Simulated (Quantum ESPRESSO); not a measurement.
# CdS (Greenockite): the gap against the share of exact exchange, part 3 of 3

How does the gap of CdS (Greenockite) depend on the share of exact exchange in a hybrid functional?

Quantum ESPRESSO 7.5; DFT PBE, scalar-relativistic, plane waves, PseudoDojo norm-conserving pseudopotentials, table sr-pbe-0.4.1-standard (the session's first sound run).

So far. Step 7 (Hybrid run, α = 0.2): At α = 0.2 the gap is 2.069 eV, +225 meV from α = 0.15.

The database entry behind the starting cell differs from later determinations by our own check (about 0.35 % long), so it need not match the best structure at ambient conditions.

## 8. Hybrid run, α = 0.25

Level of this step: DFT HSE-type hybrid, scalar-relativistic, plane waves, PseudoDojo norm-conserving pseudopotentials, table sr-pbe-0.4.1-standard (Quantum ESPRESSO).

The geometry of step 7 again, with the exact exchange changed.

Input file scf.in:

```
&CONTROL
  calculation = 'scf'
  prefix      = 'x'
  outdir      = './tmp'
  pseudo_dir  = './pseudo'
  tprnfor     = .false.
  tstress     = .false.
/
&SYSTEM
  ibrav        = 0
  nat          = 4
  ntyp         = 2
  ecutwfc      = 102.0
  input_dft    = 'hse'
  occupations  = 'fixed'
  nbnd         = 28
  nqx1         = 3
  nqx2         = 3
  nqx3         = 1
  ecutfock     = 153
  exx_fraction = 0.25
/
&ELECTRONS
  conv_thr         = 1.0d-08
  mixing_beta      = 0.7
  electron_maxstep = 100
/
ATOMIC_SPECIES
 Cd    112.4140  Cd.upf
 S      32.0600  S.upf
CELL_PARAMETERS angstrom
     4.150000000    0.000000000    0.000000000
    -2.075000000    3.594005000    0.000000000
     0.000000000    0.000000000    6.737000000
ATOMIC_POSITIONS crystal
 Cd     0.333333000   0.666667000   0.000000000
 Cd     0.666667000   0.333333000   0.500000000
 S      0.333333000   0.666667000   0.375000000
 S      0.666667000   0.333333000   0.875000000
K_POINTS automatic
 6 6 2 0 0 0
```

The run is started by

```
$ OMP_NUM_THREADS=1 mpirun -n 4 pw.x -nk 4 -in scf.in > scf.out
```

The log of the run:

```text
[banner, memory and clock lines left out]
Program PWSCF v.7.5

     IMPORTANT: XC functional enforced from input :
     Exchange-correlation= HSE
                           (   1   4  12   4   0   0   0)
     EXX-fraction              =        0.25
     Any further DFT definition will be discarded
     Please, verify this is what you really want

     EXX fraction changed:   0.25
     Message from routine setup :
     BEWARE: nonlinear core correction is not consistent with hybrid XC
[...]
estimated scf accuracy    <          3.3E-09 Ry

     convergence has been achieved in   2 iterations

     Using ACE for calculation of exact exchange
     ACE projected onto    28 (nbndproj) and applied to    28 (nbnd) bands

!!   total energy              =    -736.75943822 Ry
     Harris-Foulkes estimate   =    -736.75943822 Ry
     est. exchange err (dexx)  =          4.9E-09 Ry
     - averaged Fock potential =      29.97097065 Ry
     + Fock energy (ACE)       =     -14.98550534 Ry

     EXX self-consistency reached

     XML data file, charge density, pseudopotentials, collected wavefunctions
```

Run time: 3.3 min. Hardware: 4 MPI ranks of Intel Xeon Platinum 8559C (Emerald Rapids), shared host; peak memory 1.9 GiB; 13 min of CPU time.

At α = 0.25 the gap is 2.298 eV, +229 meV from α = 0.2.

## 9. Hybrid run, α = 0.3

Against step 8, at the same geometry, the exact exchange changes.

Edit scf.in of step 8 so:

```diff
@@ -20,3 +20,3 @@
   ecutfock     = 153
-  exx_fraction = 0.25
+  exx_fraction = 0.3
 /
```

The log of the run:

```text
[banner, memory and clock lines left out]
Program PWSCF v.7.5

     IMPORTANT: XC functional enforced from input :
     Exchange-correlation= HSE
                           (   1   4  12   4   0   0   0)
     EXX-fraction              =        0.25
     Any further DFT definition will be discarded
     Please, verify this is what you really want

     EXX fraction changed:   0.30
     Message from routine setup :
     BEWARE: nonlinear core correction is not consistent with hybrid XC
[...]
estimated scf accuracy    <          2.7E-09 Ry

     convergence has been achieved in   1 iterations

     Using ACE for calculation of exact exchange
     ACE projected onto    28 (nbndproj) and applied to    28 (nbnd) bands

!!   total energy              =    -734.98186265 Ry
     Harris-Foulkes estimate   =    -734.98186266 Ry
     est. exchange err (dexx)  =          2.6E-09 Ry
     - averaged Fock potential =      35.97846807 Ry
     + Fock energy (ACE)       =     -17.98925069 Ry

     EXX self-consistency reached

     XML data file, charge density, pseudopotentials, collected wavefunctions
```

Run time: 3.5 min. Hardware: 4 MPI ranks; peak memory 1.9 GiB.

At α = 0.3 the gap is 2.531 eV, +233 meV from α = 0.25.

## 10. Hybrid run, α = 0.35

Against step 9, at the same geometry, the exact exchange changes.

Edit scf.in of step 9 so:

```diff
@@ -20,3 +20,3 @@
   ecutfock     = 153
-  exx_fraction = 0.3
+  exx_fraction = 0.35
 /
```

The log of the run:

```text
[banner, memory and clock lines left out]
Program PWSCF v.7.5

     IMPORTANT: XC functional enforced from input :
     Exchange-correlation= HSE
                           (   1   4  12   4   0   0   0)
     EXX-fraction              =        0.25
     Any further DFT definition will be discarded
     Please, verify this is what you really want

     EXX fraction changed:   0.35
     Message from routine setup :
     BEWARE: nonlinear core correction is not consistent with hybrid XC
[...]
estimated scf accuracy    <          8.7E-09 Ry

     convergence has been achieved in   1 iterations

     Using ACE for calculation of exact exchange
     ACE projected onto    28 (nbndproj) and applied to    28 (nbnd) bands

!!   total energy              =    -733.20579027 Ry
     Harris-Foulkes estimate   =    -733.20579027 Ry
     est. exchange err (dexx)  =          7.1E-09 Ry
     - averaged Fock potential =      41.98999648 Ry
     + Fock energy (ACE)       =     -20.99503250 Ry

     EXX self-consistency reached

     XML data file, charge density, pseudopotentials, collected wavefunctions
```

The job ended after 3.9 min (4 MPI ranks; peak memory 1.9 GiB).

At α = 0.35 the gap is 2.766 eV, +236 meV from α = 0.3.

## 11. Hybrid run, α = 0.4

The geometry of step 10 again, with the exact exchange changed.

Edit scf.in of step 10 so:

```diff
@@ -20,3 +20,3 @@
   ecutfock     = 153
-  exx_fraction = 0.35
+  exx_fraction = 0.4
 /
```

The log of the run:

```text
[banner, memory and clock lines left out]
Program PWSCF v.7.5

     IMPORTANT: XC functional enforced from input :
     Exchange-correlation= HSE
                           (   1   4  12   4   0   0   0)
     EXX-fraction              =        0.25
     Any further DFT definition will be discarded
     Please, verify this is what you really want

     EXX fraction changed:   0.40
     Message from routine setup :
     BEWARE: nonlinear core correction is not consistent with hybrid XC
[...]
estimated scf accuracy    <          1.5E-09 Ry

     convergence has been achieved in   1 iterations

     Using ACE for calculation of exact exchange
     ACE projected onto    28 (nbndproj) and applied to    28 (nbnd) bands

!!   total energy              =    -731.43120148 Ry
     Harris-Foulkes estimate   =    -731.43120148 Ry
     est. exchange err (dexx)  =          2.5E-09 Ry
     - averaged Fock potential =      48.00556886 Ry
     + Fock energy (ACE)       =     -24.00277025 Ry

     EXX self-consistency reached

     XML data file, charge density, pseudopotentials, collected wavefunctions
```

It took 3.9 min on 4 MPI ranks; peak memory 1.9 GiB; 16 min of CPU time.

At α = 0.4 the gap is 3.005 eV, +239 meV from α = 0.35.

## 12. Hybrid run, α = 0.45

The geometry of step 11 again, with the exact exchange changed.

Edit scf.in of step 11 so:

```diff
@@ -20,3 +20,3 @@
   ecutfock     = 153
-  exx_fraction = 0.4
+  exx_fraction = 0.45
 /
```

The log of the run:

```text
[banner, memory and clock lines left out]
Program PWSCF v.7.5

     IMPORTANT: XC functional enforced from input :
     Exchange-correlation= HSE
                           (   1   4  12   4   0   0   0)
     EXX-fraction              =        0.25
     Any further DFT definition will be discarded
     Please, verify this is what you really want

     EXX fraction changed:   0.45
     Message from routine setup :
     BEWARE: nonlinear core correction is not consistent with hybrid XC
[...]
estimated scf accuracy    <          5.0E-09 Ry

     convergence has been achieved in   1 iterations

     Using ACE for calculation of exact exchange
     ACE projected onto    28 (nbndproj) and applied to    28 (nbnd) bands

!!   total energy              =    -729.65807725 Ry
     Harris-Foulkes estimate   =    -729.65807725 Ry
     est. exchange err (dexx)  =          6.7E-09 Ry
     - averaged Fock potential =      54.02491202 Ry
     + Fock energy (ACE)       =     -27.01248745 Ry

     EXX self-consistency reached

     XML data file, charge density, pseudopotentials, collected wavefunctions
```

The job ended after 4.7 min (4 MPI ranks; peak memory 1.9 GiB; 19 min of CPU time).

At α = 0.45 the gap is 3.248 eV, +242 meV from α = 0.4.

## 13. What came out

```json
{
 "α = 0.01": "gap 1.238 eV",
 "α = 0.05": "gap 1.407 eV",
 "α = 0.1": "gap 1.623 eV",
 "α = 0.15": "gap 1.844 eV",
 "α = 0.2": "gap 2.069 eV",
 "α = 0.25": "gap 2.298 eV",
 "α = 0.3": "gap 2.531 eV",
 "α = 0.35": "gap 2.766 eV",
 "α = 0.4": "gap 3.005 eV",
 "α = 0.45": "gap 3.248 eV"
}
```

What this shows: The gap grows almost linearly with the share α of exact exchange: E_g = 1.17 eV + 4.57 eV · α, with a largest miss of 22 meV. The exchange is screened beyond 1/ω with ω = 0.106 per bohr, so only its short-range part is mixed in. The gap is read on the 6×6×2 mesh, with exchange summed on 3×3×1 points; an extremum off the mesh would lower it, and a coarse exchange sum shifts gap and slope. Total energies of these runs are not comparable with the semilocal one. The pseudopotentials and their core corrections were made with PBE. Spin–orbit coupling is left out.

[Launcher and loader lines and one remark on files are left out of these logs.]

[Logs are printed without paths, hosts, clocks, repeated set-up lines and the standing remarks that a program may print on its own settings, such as how far it seeks lower states.]

[Hosts, paths, dates, database ids (printed as entryN), source tags and the programs' standing remarks are cut or masked in the printed files.]
